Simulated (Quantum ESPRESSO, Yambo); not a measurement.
# MoSe2 (R3m): G0W0 with Yambo, start to end, part 3 of 3

How does a plane-wave GW calculation on MoSe2 (R3m) run from the first input to the gap?

Quantum ESPRESSO 7.5 and Yambo 5.3.0; LDA and many-body steps on it, plane waves. Known limits of the many-body steps: not at the basis limit; no spin-orbit coupling.

So far. Step 3 (Bands along the symmetry lines): The gap is 1.065 eV, −0.089 eV from the run before at this level. Step 4 (Empty states on the mesh, 4×4×4 mesh, 127 bands): On this mesh the gap is 1.325 eV. The earlier step found 1.154 eV, so this mesh misses an edge.

### Step 6. Screening and self-energy, 4×4×4 mesh, 127 bands, screening to 149.7 eV

G0W0 replaces the xc potential by the self-energy, built once from these orbitals. Only a window of levels is corrected, while the sums run over the empty bands that the input names.

This step: G0W0 on LDA, plane waves, norm-conserving pseudopotentials.

File gw1.in:

```
HF_and_locXC
gw0
dyson
ppa
em1d
rim_cut
RandQpts= 1000000
RandGvec= 1 RL
EXXRLvcs= 104 Ry
VXCRLvcs= 416 Ry
Chimod= "HARTREE"
% BndsRnXp
 1 | 127 |
%
NGsBlkXp= 11 Ry
% LongDrXp
 1 | 1 | 1 |
%
% GbndRnge
 1 | 127 |
%
DysSolver= "n"
ExtendOut
PPAPntXp= 27.21138 eV
% QPkrange
 13 | 13 | 30 | 33 |
 2 | 2 | 30 | 33 |
 6 | 6 | 30 | 33 |
 1 | 1 | 30 | 33 |
%
```

The run is started by

```bash
$ OMP_NUM_THREADS=1 mpirun -n 4 yambo -F gw1.in -J gw1 -C gw1 > gw1.log
```

The program printed:

```text
 Yambo, version 5.3.0

 [02] CORE Variables Setup
 =========================

  [... cell, symmetries and grids as in the set-up ...]

  [02.05] Energies & Occupations
  ==============================

  [X] === General ===
  [X] Electronic Temperature                        :  0.000000  0.000000 [eV K]
  [X] Bosonic    Temperature                        :  0.000000  0.000000 [eV K]
  [X] Finite Temperature mode                       : no
  [X] El. density                                   :  0.94676E+24 [cm-3]
  [X] Fermi Level                                   :  11.75367 [eV]

  [X] === Gaps and Widths ===
  [X] Conduction Band Min                           :  1.325245 [eV]
  [X] Valence Band Max                              :  0.000000 [eV]
  [X] Filled Bands                                  :  31
  [X] Empty Bands                                   :   32  127
  [X] Direct Gap                                    :  2.096055 [eV]
  [X] Direct Gap localized at k                     :   6
  [X] Indirect Gap                                  :  1.325245 [eV]
  [X] Indirect Gap between kpts                     :  13   2
  [X] Last valence band width                       :  1.111731 [eV]
  [X] 1st conduction band width                     :  1.239972 [eV]

 [03] Transferred momenta grid and indexing
 ==========================================

 IBZ Q-points                                      :  13
 BZ  Q-points                                      :   64

 K/Q-points units:
 rlu = crystal or reduced units; cc = cartesian coordinates; iku = interal k-units

 Q [ 1]         [rlu]:  0.000000  0.000000  0.000000
 Q [ 2]         [rlu]:  0.44864E-16  0.44864E-16  0.25000
 Q [ 3]         [rlu]: -0.61097E-16 -0.61097E-16 -0.50000
 Q [ 4]         [rlu]: -0.82063E-16  0.25000      0.25000
 Q [ 5]         [rlu]: -0.23718E-15  0.25000      0.50000
 Q [ 6]         [rlu]: -0.83493E-16  0.25000     -0.25000
 Q [ 7]         [rlu]:  0.53103E-16 -0.50000     -0.50000
 Q [ 8]         [rlu]:  0.250000  0.250000  0.250000
 Q [ 9]         [rlu]:  0.250000  0.250000  0.500000
 Q [10]         [rlu]:  0.250000  0.250000 -0.250000
 Q [11]         [rlu]:  0.250000  0.500000  0.500000
 Q [12]         [rlu]:  0.250000  0.500000  0.750000
 Q [13]         [rlu]: -0.500000 -0.500000 -0.500000

 [04] Coloumb potential Random Integration (RIM)
 ===============================================

  [04.01] RIM initialization
  ==========================

  * Diagonal components only detected *

  8 x (sBL volume)        :  0.070162 [a.u.]
  sBZ random points       :  1000000
  Points outside the sBZ  :   7994382
  RL volume               :  0.561293 [a.u.]
  Integrated volume       :  0.561688 [a.u.]

  [04.02] RIM integrals
  =====================

  Gamma point sphere radius             :  0.074814 [a.u.]
  Points outside the sphere             :   809906
  [Int_sBZ(q=0) 1/q^2]*(Vol_sBZ)^(-1/3) =:  7.261835
                                 should be <:  7.795600

  Summary of Coulomb integrals for non-metallic bands |Q|[au] RIM/Bare

  Q [1] 0.100000E-4 0.931530 * Q [8] 0.121174 0.663068
  Q [13] 0.242349 0.880616 * Q [2] 0.291899 1.136137
  Q [4] 0.300166 1.113928 * Q [9] 0.331175 1.057591
  Q [11] 0.352647 1.035745 * Q [6] 0.500720 1.044172
  Q [5] 0.515174 1.037945 * Q [12] 0.556285 1.023678
  Q [10] 0.579591 1.032475 * Q [3] 0.583798 1.031169
  Q [7] 0.600331 1.027014

 [05] Dipoles
 ============

  [05.01] Setup: observables and procedures
  =========================================

  [WARNING] [x,Vnl] slows the Dipoles computation. To neglect it rename the ns.kb_pp file

 [06] Dynamic Dielectric Matrix (PPA)
 ====================================

 [WR./gw1//ndb.pp]---------------------------------------------------------------
  Brillouin Zone Q/K grids (IBZ/BZ)                :   13   64   13   64
  RL vectors                                       :  10023 [WF]
  Coulomb cutoff potential                         : none
  Electronic Temperature                           :  0.000000 [K]
  Bosonic    Temperature                           :  0.000000 [K]
  PPA    diel. fun.  energies                      : Slater exchange(X)+Perdew & Wang(C)
  wavefunctions                                    : Slater exchange(X)+Perdew & Wang(C)
  Global Gauge                                     : length
  X matrix size                                    :  289
  X band range                                     :    1  127
  X e/h energy range                               : -1.000000 -1.000000 [eV]
  X Time ordering                                  : R
  X Hxc Kernel                                     : HARTREE
  X Drude frequency                                :  0.000000  0.000000
  X poles                                          :  100.0000 [o/o]
  RL vectors in the sum                            :  10023
  [r,Vnl] included                                 : yes
  Field direction                                  :  0.577350E-5  0.577350E-5  0.577350E-5
  BZ energy Double Grid                            : no
  BZ energy DbGd points                            : 0
  BZ Q point size factor                           : -1.000000
  X Optical Averaged directions                    : none

 [07] Local Exchange-Correlation + Non-Local Fock
 ================================================

 [VXC] Plane waves :   63355
 [EXS] Plane waves :   7885

 QP @ state[ 1 ] K range:  1  2
 QP @ state[ 1 ] b range:   30   33
 QP @ state[ 2 ] K range:   6   6
 QP @ state[ 2 ] b range:   30   33
 QP @ state[ 3 ] K range:  13  13
 QP @ state[ 3 ] b range:   30   33

 [xc] Functional : Slater exchange(X)+Perdew & Wang(C)
 [xc] LIBXC used to calculate xc functional
  PP Number of Atomic Species                      :  2
  NLCC RL compoments                               :   63355
  PP Number of Atomic Species                      :  2
  NLCC RL compoments                               :   63355

 [xc] E_xc :  -57.43325 [Ha]
      E_xc :  -114.8665 [Ry]

  Local XC kind (lXC) : Slater exchange(X)+Perdew & Wang(C)
  Non-Local XC kind (nlXC) : Hartree-Fock

  Corrections @ K [1] :  [eV]
 <30|nlXC|30> = -16.64826 -0.12426E-16 <30|lXC|30> = -14.81522 -0.18882E-15
 <31|nlXC|31> = -16.14551  0.40451E-17 <31|lXC|31> = -15.36063 -0.23602E-16
 <32|nlXC|32> = -12.09082 -0.25449E-17 <32|lXC|32> = -16.66889  0.94408E-16
 <33|nlXC|33> = -12.09083 -0.70930E-21 <33|lXC|33> = -16.66890  0.37763E-15

  Corrections @ K [2] :  [eV]
 <30|nlXC|30> = -16.78201 -0.16096E-17 <30|lXC|30> = -15.04996  0.94408E-16
 <31|nlXC|31> = -17.03958  0.71974E-18 <31|lXC|31> = -15.93206  0.68888E-21
 <32|nlXC|32> = -11.38695  0.24827E-17 <32|lXC|32> = -15.69793 -0.21483E-22
 <33|nlXC|33> = -12.56521 -0.12437E-18 <33|lXC|33> = -17.05123 -0.37763E-15

  Corrections @ K [6] :  [eV]
 <30|nlXC|30> = -17.57572  0.31885E-17 <30|lXC|30> = -15.47034 -0.18882E-15
 <31|nlXC|31> = -17.11243  0.39604E-17 <31|lXC|31> = -16.45136  0.14161E-15
 <32|nlXC|32> = -12.17514 -0.88547E-18 <32|lXC|32> = -16.38913  0.74741E-22
 <33|nlXC|33> = -12.86137 -0.80332E-19 <33|lXC|33> = -17.98335 -0.34488E-22

  Corrections @ K [13] :  [eV]
 <30|nlXC|30> = -18.23566 -0.29304E-17 <30|lXC|30> = -17.08059 -0.18864E-25
 <31|nlXC|31> = -17.27586  0.82369E-17 <31|lXC|31> = -16.88090  0.23602E-15
 <32|nlXC|32> = -12.11262 -0.13325E-17 <32|lXC|32> = -16.73107 -0.23602E-16
 <33|nlXC|33> = -12.11262 -0.39814E-17 <33|lXC|33> = -16.73107  0.28323E-15

  [07.01] Hartree-Fock occupations report
  =======================================

  [Hartree-Fock] === General ===
  [Hartree-Fock] Electronic Temperature             :  0.000000  0.000000 [eV K]
  [Hartree-Fock] Bosonic    Temperature             :  0.000000  0.000000 [eV K]
  [Hartree-Fock] Finite Temperature mode            : no
  [Hartree-Fock] El. density                        :  0.94676E+24 [cm-3]
  [Hartree-Fock] Fermi Level                        :  11.75367 [eV]

  [Hartree-Fock] === Gaps and Widths ===
  [Hartree-Fock] Conduction Band Min                :  1.429483 [eV]
  [Hartree-Fock] Valence Band Max                   : -0.207779 [eV]
  [Hartree-Fock] Filled Bands                       :  31
  [Hartree-Fock] Empty Bands                        :   32  127
  [Hartree-Fock] Direct Gap                         :  2.283901 [eV]
  [Hartree-Fock] Direct Gap localized at k          :   5
  [Hartree-Fock] Indirect Gap                       :  1.637262 [eV]
  [Hartree-Fock] Indirect Gap between kpts          :   8   4
  [Hartree-Fock] Last valence band width            :  2.011469 [eV]
  [Hartree-Fock] 1st conduction band width          :  5.754180 [eV]

 [08] Dyson equation: Newton solver
 ==================================

  [08.01] G0W0 (W PPA)
  ====================

  [  GW  ] Bands range     :    1  127
  [GW/PPA] G damping       :  0.100000 [eV]

  QP @ state[ 1 ] K range:  1  2
  QP @ state[ 1 ] b range:   30   33
  QP @ state[ 2 ] K range:   6   6
  QP @ state[ 2 ] b range:   30   33
  QP @ state[ 3 ] K range:  13  13
  QP @ state[ 3 ] b range:   30   33

   Sc/G bands                                       :    1  127
   Sc/G damping                                     :  0.100000 ev
   Sc bands terminator                              : no
   Sx RL components                                 :   7885

   QP @ state[ 1 ] K range                          :  1  2
   QP @ state[ 1 ] b range                          :   30   33
   QP @ state[ 2 ] K range                          :   6   6
   QP @ state[ 2 ] b range                          :   30   33
   QP @ state[ 3 ] K range                          :  13  13
   QP @ state[ 3 ] b range                          :   30   33
   GF energies kind                                 : Slater exchange(X)+Perdew & Wang(C)
   GF WF`s kind                                     : Slater exchange(X)+Perdew & Wang(C)
   Xs energies kind                                 : Slater exchange(X)+Perdew & Wang(C)
   Xs WF`s kind                                     : Slater exchange(X)+Perdew & Wang(C)

 [11] Game Over & Game summary
```

This step gave:

* G0W0 gap on the mesh: 1.809 eV
* starting gap on the mesh: 1.325 eV
* k of the valence top: -0.5, -0.5, -0.5
* k of the conduction bottom: 0, 0, 0.25
* least direct G0W0 gap on the computed points: 2.627 eV
* Z at the valence top: 0.7783
* Z at the conduction bottom: 0.7865

The gap on the mesh goes from 1.33 eV to 1.81 eV, a correction of +0.48 eV. The start differs from the 1.15 eV found before because the two sample other k points.

Limits: finite bands, cutoff and mesh; no spin-orbit coupling. v1 is the top filled band, c1 the lowest empty one. Levels before and after the correction, in eV, zero at the valence-band top of each column:

|  | conduction bottom | valence top |
| --- | --- | --- |
| Kohn-Sham | 1.33 | 0.00 |
| G0W0 | 1.81 | 0.00 |

|  | level | energy (eV) |
| --- | --- | --- |
| Kohn-Sham | (0 0 0.25) v2 | -1.267 |
| Kohn-Sham | (0 0 0.25) v1 | -1.112 |
| Kohn-Sham | (0 0 0.25) c1 | 1.325 |
| Kohn-Sham | (0 0 0.25) c2 | 2.010 |
| Kohn-Sham | (-0.5 -0.5 -0.5) v2 | -1.570 |
| Kohn-Sham | (-0.5 -0.5 -0.5) v1 | 0.000 |
| Kohn-Sham | (-0.5 -0.5 -0.5) c1-c2 | 2.565 |
| G0W0 | (0 0 0.25) v2 | -1.514 |
| G0W0 | (0 0 0.25) v1 | -1.210 |
| G0W0 | (0 0 0.25) c1 | 1.809 |
| G0W0 | (0 0 0.25) c2 | 2.608 |
| G0W0 | (-0.5 -0.5 -0.5) v2 | -1.592 |
| G0W0 | (-0.5 -0.5 -0.5) v1 | 0.000 |
| G0W0 | (-0.5 -0.5 -0.5) c1-c2 | 3.217 |

### Step 7. Where the time went

Times are wall times on the hardware named with each run, good to a factor of about two.

| step | time | memory (GiB) |
| --- | --- | --- |
| ground state | 6.2 min | 0.8 |
| bands along the symmetry lines | 54 s | 0.47 |
| empty states on the mesh | 89 s | 0.69 |

### Step 8. Outcome

| Item | Value |
| --- | --- |
| LDA gap | 1.06 eV, indirect |
| G0W0 gap on the mesh | 1.81 eV |
| G0W0 gap over the zone (rigid shift) | 1.55 eV |
| GW settings | 4×4×4 mesh, 127 bands, screening to 149.7 eV, Godby-Needs plasmon pole |
| known limits | not at the basis limit; no spin-orbit coupling |

G0W0 moves the gap on the mesh from 1.33 eV to 1.81 eV (+0.48 eV), with Z of 0.78 and 0.79 at the edges. The mesh misses the band edges by 0.26 eV in all; a rigid shift gives 1.55 eV for the zone. The dearest step here is «screening and self-energy». Bands and cutoff are finite, so the gap is not at the basis limit. The miss can reach some tenths of an eV and take either sign; the mesh is an error of its own. A denser mesh or path gives a starting gap of 1.06 eV: the GW mesh misses a band edge, so its gaps are not the fundamental one. The many-body steps are scalar-relativistic: spin-orbit coupling is not in them.

[Paths, hosts, dates, memory and timing lines, banners, echoed tables and standing remarks are left out of the program output.]

[Logs are printed without paths, hosts, clocks, repeated set-up lines and the standing remarks that a program may print on its own settings, such as how far it seeks lower states.]

[Runs of the session that timed out or met a known fault of the program may be left out.]

[Hosts, paths, dates, database ids (printed as entryN), source tags and the programs' standing remarks are cut or masked in the printed files.]
